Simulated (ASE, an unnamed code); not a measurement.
## Relaxing CsCa2Ta3O10 (P4/mmm) (64 atoms)

Aim: bring CsCa2Ta3O10 (P4/mmm) (64 atoms) to a nearby minimum of the energy and see what moves.

Calculated with the unnamed code; Kohn-Sham DFT, PBEsol, PAW (set soft_2), plane waves.

**1. Set-up**

The cell holds 64 atoms: 4 Cs, 8 Ca, 12 Ta and 40 O. Cell: a = 7.732 Å, b = 7.732 Å, c = 15.254 Å, α = 90.0°, β = 90.0°, γ = 90.0°. It derives from CsCa2Ta3O10 (P4/mmm), repeated 2×2×1. CsCa2Ta3O10, space group P4/mmm, structure from the Crystallography Open Database, 2 x 2 x 1 conventional cells; every coordinate displaced by a Gaussian of 0.04 Å.

What the set-up can't give: Only the Γ point is sampled, in a cell whose shortest periodic width is 8 Å. No spin–orbit coupling is included, so levels derived from the heavy atoms are approximate.

**2. Single point at the start**

The forces at the start show how far the geometry lies from a minimum of this functional.

input.yaml reads:

```yaml
crystal:
  lattice:
    - [7.7318, 0.0, 0.0]
    - [0.0, 7.7318, 0.0]
    - [0.0, 0.0, 15.2538]
  atoms:
    - { symbol: Cs, position: [0.26048, 0.24589, 0.50391] }
    - { symbol: Ca, position: [0.24665, 0.24657, 0.14422] }
    - { symbol: Ca, position: [0.24922, 0.24177, 0.85709] }
    - { symbol: Ta, position: [0.00238, 0.00295, 0.99777] }
    - { symbol: Ta, position: [0.00815, 0.00274, 0.27869] }
    - { symbol: Ta, position: [0.00279, 0.00529, 0.72164] }
    - { symbol: O, position: [0.00878, 0.24712, 0.25204] }
    - { symbol: O, position: [0.2503, 0.99845, 0.25447] }
    - { symbol: O, position: [0.99197, 0.2506, 0.741] }
    - { symbol: O, position: [0.25042, 0.00264, 0.7439] }
    - { symbol: O, position: [0.00326, 0.00063, 0.12467] }
    - { symbol: O, position: [0.98959, 0.9944, 0.87547] }
    - { symbol: O, position: [0.99482, 0.99735, 0.39583] }
    - { symbol: O, position: [0.01133, 0.99379, 0.60781] }
    - { symbol: O, position: [0.00326, 0.2503, 0.00127] }
    - { symbol: O, position: [0.2556, 0.00338, 0.0018] }
    - { symbol: Cs, position: [0.25052, 0.75654, 0.49956] }
    - { symbol: Ca, position: [0.25349, 0.73584, 0.14906] }
    - { symbol: Ca, position: [0.25877, 0.74939, 0.85436] }
    - { symbol: Ta, position: [0.99456, 0.49966, 0.00418] }
    - { symbol: Ta, position: [0.00654, 0.50508, 0.28284] }
    - { symbol: Ta, position: [0.01003, 0.49365, 0.72099] }
    - { symbol: O, position: [0.99804, 0.75867, 0.25649] }
    - { symbol: O, position: [0.2453, 0.49626, 0.25536] }
    - { symbol: O, position: [0.00332, 0.75578, 0.74849] }
    - { symbol: O, position: [0.24226, 0.50555, 0.74499] }
    - { symbol: O, position: [0.99502, 0.49516, 0.12436] }
    - { symbol: O, position: [0.99527, 0.49261, 0.87391] }
    - { symbol: O, position: [0.99654, 0.49875, 0.39367] }
    - { symbol: O, position: [0.00189, 0.5014, 0.60383] }
    - { symbol: O, position: [0.00926, 0.75453, 0.99897] }
    - { symbol: O, position: [0.2498, 0.50464, 0.00099] }
    - { symbol: Cs, position: [0.74819, 0.25371, 0.49602] }
    - { symbol: Ca, position: [0.74388, 0.24742, 0.1446] }
    - { symbol: Ca, position: [0.75204, 0.25521, 0.85807] }
    - { symbol: Ta, position: [0.49814, 0.00043, 0.00169] }
    - { symbol: Ta, position: [0.49817, 0.00933, 0.27671] }
    - { symbol: Ta, position: [0.49954, 0.01223, 0.72241] }
    - { symbol: O, position: [0.49978, 0.25702, 0.25485] }
    - { symbol: O, position: [0.75535, 0.99588, 0.25021] }
    - { symbol: O, position: [0.49081, 0.24313, 0.74553] }
    - { symbol: O, position: [0.74974, 0.00486, 0.74525] }
    - { symbol: O, position: [0.50338, 0.99756, 0.12731] }
    - { symbol: O, position: [0.49763, 0.99895, 0.87867] }
    - { symbol: O, position: [0.49752, 0.99998, 0.38634] }
    - { symbol: O, position: [0.49151, 0.99765, 0.60759] }
    - { symbol: O, position: [0.4935, 0.2415, 0.99838] }
    - { symbol: O, position: [0.74579, 0.99709, 0.99711] }
    - { symbol: Cs, position: [0.75397, 0.75616, 0.49973] }
    - { symbol: Ca, position: [0.7468, 0.74155, 0.14597] }
    - { symbol: Ca, position: [0.75425, 0.74921, 0.85577] }
    - { symbol: Ta, position: [0.50744, 0.49378, 0.00043] }
    - { symbol: Ta, position: [0.49972, 0.50159, 0.27802] }
    - { symbol: Ta, position: [0.49806, 0.50215, 0.71869] }
    - { symbol: O, position: [0.49652, 0.76009, 0.25665] }
    - { symbol: O, position: [0.74542, 0.5049, 0.2493] }
    - { symbol: O, position: [0.50559, 0.74752, 0.74465] }
    - { symbol: O, position: [0.74869, 0.50432, 0.74401] }
    - { symbol: O, position: [0.50305, 0.4943, 0.12735] }
    - { symbol: O, position: [0.50199, 0.4947, 0.87245] }
    - { symbol: O, position: [0.49497, 0.49023, 0.38975] }
    - { symbol: O, position: [0.50347, 0.49683, 0.60455] }
    - { symbol: O, position: [0.49642, 0.74667, 0.99599] }
    - { symbol: O, position: [0.74375, 0.49843, 0.99974] }
kpoints:
  mp_grid: { grid: [1, 1, 1] }
hamiltonian:
  xc: pbesol
scf:
  occupations: { method: gaussian, width: 0.025 }
output:
  forces: true
  stress: true
  populations: true
  dos:
    method: { smearing: { sigma: 0.1 } }
    de: 0.1
    projected: { site_lists: { Ca: [Ca], Cs: [Cs], O: [O], Ta: [Ta] } }
  eigenvalues: true
```

Command:

```
$ dft run input.yaml --threads 4 --pin off --max-ram 8192MiB --backend cpu --events-out ev --progress --plain --runs-dir out
```

Numbers of over 12 decimals in the logs are rounded to 6 here.

The log of the run:

```text
Engine: dft, aarch64-unknown-linux-gnu
Pseudopotentials: kind: paw
Pseudopotential: Cs, paw, valence charge 9, recommended cutoff 420 eV (normal), Cs.paw
Pseudopotential: Ca, paw, valence charge 10, recommended cutoff 420 eV (normal), Ca.paw
Pseudopotential: Ta, paw, valence charge 13, recommended cutoff 420 eV (normal), Ta.paw
Pseudopotential: O, paw, valence charge 6, recommended cutoff 420 eV (normal), O.paw
[... 3 lines on functional and potentials left out ...]
Crystal: 64 atoms, lattice volume = 911.883 Å³
Basis set: ecut = 420 eV, 17855 PW (Γ), exchange–correlation on 108×108×216 points (8 copies of the dense FFT grid, shifted against one another)
Bands: 320, of which v1, the nominal top of the filled ones, is band 256 counted from 1 (255 counted from 0)
Symmetry: 1 space group operations
Space group: P1 (ITA 1), of the structure as read, at distance tolerance 9.7e-5 Å
k-points: 1
[... 13 lines on functional and potentials left out ...]
Initial density: superposition of atomic densities (neutral atoms: chi_scale 0, normalization atom), corrected by the library's trained network
Initial wavefunctions: pseudopotential atomic-orbital guess
Functional: x = pbesol(κ = 0.804, μ = 0.123457), c = pbesol(β = 0.046)
SCF iter   1: F=—  HF=-176885.305146 eV  |F-HF|=—  |Δ(HF+E_count)|=         —  Δρ=1.48e-2  dr2=1.57e0  ethr=1.77e-3  ⟨swp⟩=7.0  Hψ=1468  notcnv=0  defer=36
preconditioner: auto → Resta (q_TF=auto, 2.478 Å⁻¹)  ε∞=4.2  [insulator: Δε(μ)=1.911 eV  Ē_g=13.647 eV  σ=0.025 eV  W_gap=1.00  n_scr=240 (ndim 8)  ℏωp=24.6 eV  f_vac=0.056  D(μ)=0.00/eV (n_scr^D=0)  ε∞_Penn≈4.2]
SCF iter   2: F=—  HF=-176884.931641 eV  |F-HF|=—  |Δ(HF+E_count)|=   3.74e-1  Δρ=4.22e-3  dr2=1.34e-1  ethr=3.06e-4  ⟨swp⟩=2.0  Hψ=535  notcnv=0  defer=57
SCF iter   3: F=—  HF=-176884.908050 eV  |F-HF|=—  |Δ(HF+E_count)|=   2.36e-2  Δρ=1.79e-3  dr2=2.04e-2  ethr=2.61e-5  ⟨swp⟩=2.0  Hψ=427  notcnv=0  defer=57
SCF iter   4: F=—  HF=-176884.906758 eV  |F-HF|=—  |Δ(HF+E_count)|=   1.29e-3  Δρ=9.60e-4  dr2=9.37e-3  ethr=3.98e-6  ⟨swp⟩=2.0  Hψ=422  notcnv=0  defer=57
SCF iter   5: F=—  HF=-176884.905570 eV  |F-HF|=—  |Δ(HF+E_count)|=   1.19e-3  Δρ=2.31e-4  dr2=4.20e-4  ethr=1.83e-6  ⟨swp⟩=2.0  Hψ=402  notcnv=0  defer=57
SCF iter   6: F=—  HF=-176884.905783 eV  |F-HF|=—  |Δ(HF+E_count)|=   2.13e-4  Δρ=1.55e-4  dr2=2.10e-4  ethr=8.19e-8  ⟨swp⟩=2.0  Hψ=435  notcnv=0  defer=57
SCF iter   7: F=—  HF=-176884.905750 eV  |F-HF|=—  |Δ(HF+E_count)|=   3.32e-5  Δρ=3.42e-5  dr2=1.34e-5  ethr=4.09e-8  ⟨swp⟩=2.0  Hψ=435  notcnv=0  defer=57
SCF iter   8: F=—  HF=-176884.903728 eV  |F-HF|=—  |Δ(HF+E_count)|=   2.02e-3  Δρ=2.39e-5  dr2=5.05e-6  ethr=2.62e-9  ⟨swp⟩=3.0  Hψ=521  notcnv=0  defer=57
SCF iter   9: F=—  HF=-176884.903729 eV  |F-HF|=—  |Δ(HF+E_count)|=   4.06e-7  Δρ=1.09e-5  dr2=1.07e-6  ethr=9.86e-10  ⟨swp⟩=2.0  Hψ=435  notcnv=0  defer=57
SCF iter  10: F=—  HF=-176884.903729 eV  |F-HF|=—  |Δ(HF+E_count)|=   4.41e-8  Δρ=3.48e-6  dr2=1.15e-7  ethr=2.10e-10  ⟨swp⟩=2.0  Hψ=423  notcnv=0  defer=57
SCF iter  11: F=-176884.903729 eV  HF=-176884.903729 eV  |F-HF|=2.49e-8  |Δ(HF+E_count)|=   9.51e-8  Δρ=2.67e-6  dr2=6.09e-8  ethr=1.95e-11  ⟨swp⟩=16.0  Hψ=1964  notcnv=0
SCF 1 converged in 11 iterations: F = -176884.903729 eV  dr2 = 6.09e-8
  greatest PAW one-centre occupation: 1.000 electrons in one spin orbital (limit 2), on the Ta atom at site 4 (counted from 0), in its partial waves of l = 0
SCF converged after 11 iterations
Free energy (F): -176884.903729 eV
Harris-Foulkes:  -176884.903729 eV  (|F-HF|=2.49e-8)
Internal energy: -176884.903729 eV  (E = F + TS)
E sigma→0 (E₀):  -176884.903729 eV
Fermi energy:    8.971826 eV
--- Per-component energies (eV) ---
  E_band       = -3789.025268
  E_kinetic    = 14212.525530
  E_local      = -50471.278076  (includes V_loc(G=0)·N_el)
  E_nonlocal   = 2797.628334
  E_hartree    = 20589.060737
  E_xc         = -7307.110221
  E_vxc        = -8066.360326  (∫ρ·V_xc dr)
  E_paw        = -132013.610710  (= ΣΔE_a)
  E_vpaw       = -3439.767920  (= ΣTr[D̂ρ^β])
  E_aug_tail   = 0.099901  (compensation charges beyond the density's cutoff)
  E_ewald      = -24697.721493
  E_core_change = 5.502269  (= ΣΔE_core)
  E_smearing   = -0.000000  (= −TS)
  E_closure    = 0.000000  (closes the sum)
  Σ components = -176884.903729   (vs F -176884.903729, Δ=0.00e0)
--- Forces (eV/Å), atoms counted from 1 ---
  atom   1  Cs    -0.18383976     0.01972893     0.00370013
  atom   2  Ca    -0.15963814    -0.18650378     0.11018441
  atom   3  Ca     0.24150758     0.25225505    -0.00779899
  atom   4  Ta    -1.01025294    -0.77368848     1.83224319
  atom   5  Ta    -1.84109194     0.65956671     2.12164368
  atom   6  Ta    -0.38803759    -1.92163486    -0.80222411
  atom   7  O     -0.46888293     1.77551883    -0.89550716
  atom   8  O      0.47108619    -0.04638591    -1.51095156
  atom   9  O      0.07405749     0.11761238     1.82291066
  atom  10  O     -0.15293951    -0.05628008     2.12084149
  atom  11  O      0.00993398     0.06558130     0.68341939
  atom  12  O      0.47950841     0.69306424    -1.88113031
  atom  13  O      0.20546530     0.18545517     0.36346620
  atom  14  O     -0.16429724     0.08411860    -2.20837236
[...]
atom  63  O     -0.36816687    -0.84280877     0.10735751
  atom  64  O      2.46850051     0.31664002    -0.02174392
  max |Σ_I F_I| component: 7.82e-5 eV/Å
--- Stress (GPa, compression-positive) ---
        5.802158       0.050440      -0.083615
        0.050440       5.809838      -0.136422
       -0.083615      -0.136422       9.542123
  P = ⅓ Tr σ = 7.0514 GPa (70.514 kbar)
--- Band table (eV) ---
  k-point 0: bands = ["-59.3962", "-59.2971", "-59.1320", "-59.1304", [... 304 levels ...], "14.4578", "14.5036", "14.5206", "14.5330", "14.5668", "14.5895", "14.6170", "14.6409", "14.7599", "14.7993", "14.8100", "14.8527"]
--- Löwdin populations: 64 sites ---
  site symbol       q [e]
     0     Cs      8.1395
     1     Ca      8.2834
     2     Ca      8.2852
[...]
63      O      6.7536
  spilling = 0.007555 (of n_electrons = 512.000000)
```

Elapsed: 22 s, on 4 threads of Arm Neoverse N1, shared host; peak memory 1.2 GiB; 84 s of CPU time.

Reading the cycles: dr2 is the Hartree energy of the density residual (eV), the measure of convergence; HF is the Harris–Foulkes estimate of the energy, which meets the free energy F at convergence.

The run gave:

```yaml
free_energy: -176884.9037 eV
free_energy_per_atom: -2763.8266 eV/atom
scf_cycles: 11
pressure: 7.051 GPa
r_m_s_force_component: 1.296 eV/Å
longest_force: 6.108 eV/Å
fermi_energy: 8.972 eV
spacing_of_highest_filled_and_lowest_empty_level: 2.058 eV
spilling_of_the_projection: 0.007555
```

The r.m.s. force component of 1.3 eV/Å and the pressure of 7.1 GPa set the starting point.

Neighbours are counted within 2.76 Å (O-Ta), 3.22 Å (O-Ca), 3.68 Å (O-Cs).

Length of the force by element and coordination:

```tsv
element	coordination	atoms	mean length of the force (eV/Å)	spread	least	most
Ca	all	8	0.580	0.266	0.187	0.957
Cs	all	4	0.151	0.0349	0.102	0.185
O	all	40	1.90	1.20	0.312	6.11
O	4	16	2.01	0.794	1.16	3.99
O	5	8	2.57	1.84	0.313	6.11
O	6	16	1.45	0.920	0.312	2.90
Ta	all	12	3.02	0.846	1.77	4.62
```

[end of part 1 of 3]

[Logs are printed without paths, hosts, clocks, repeated set-up lines and the standing remarks that a program may print on its own settings, such as how far it seeks lower states.]

[Hosts, paths, dates, database ids (printed as entryN), source tags and the programs' standing remarks are cut or masked in the printed files.]
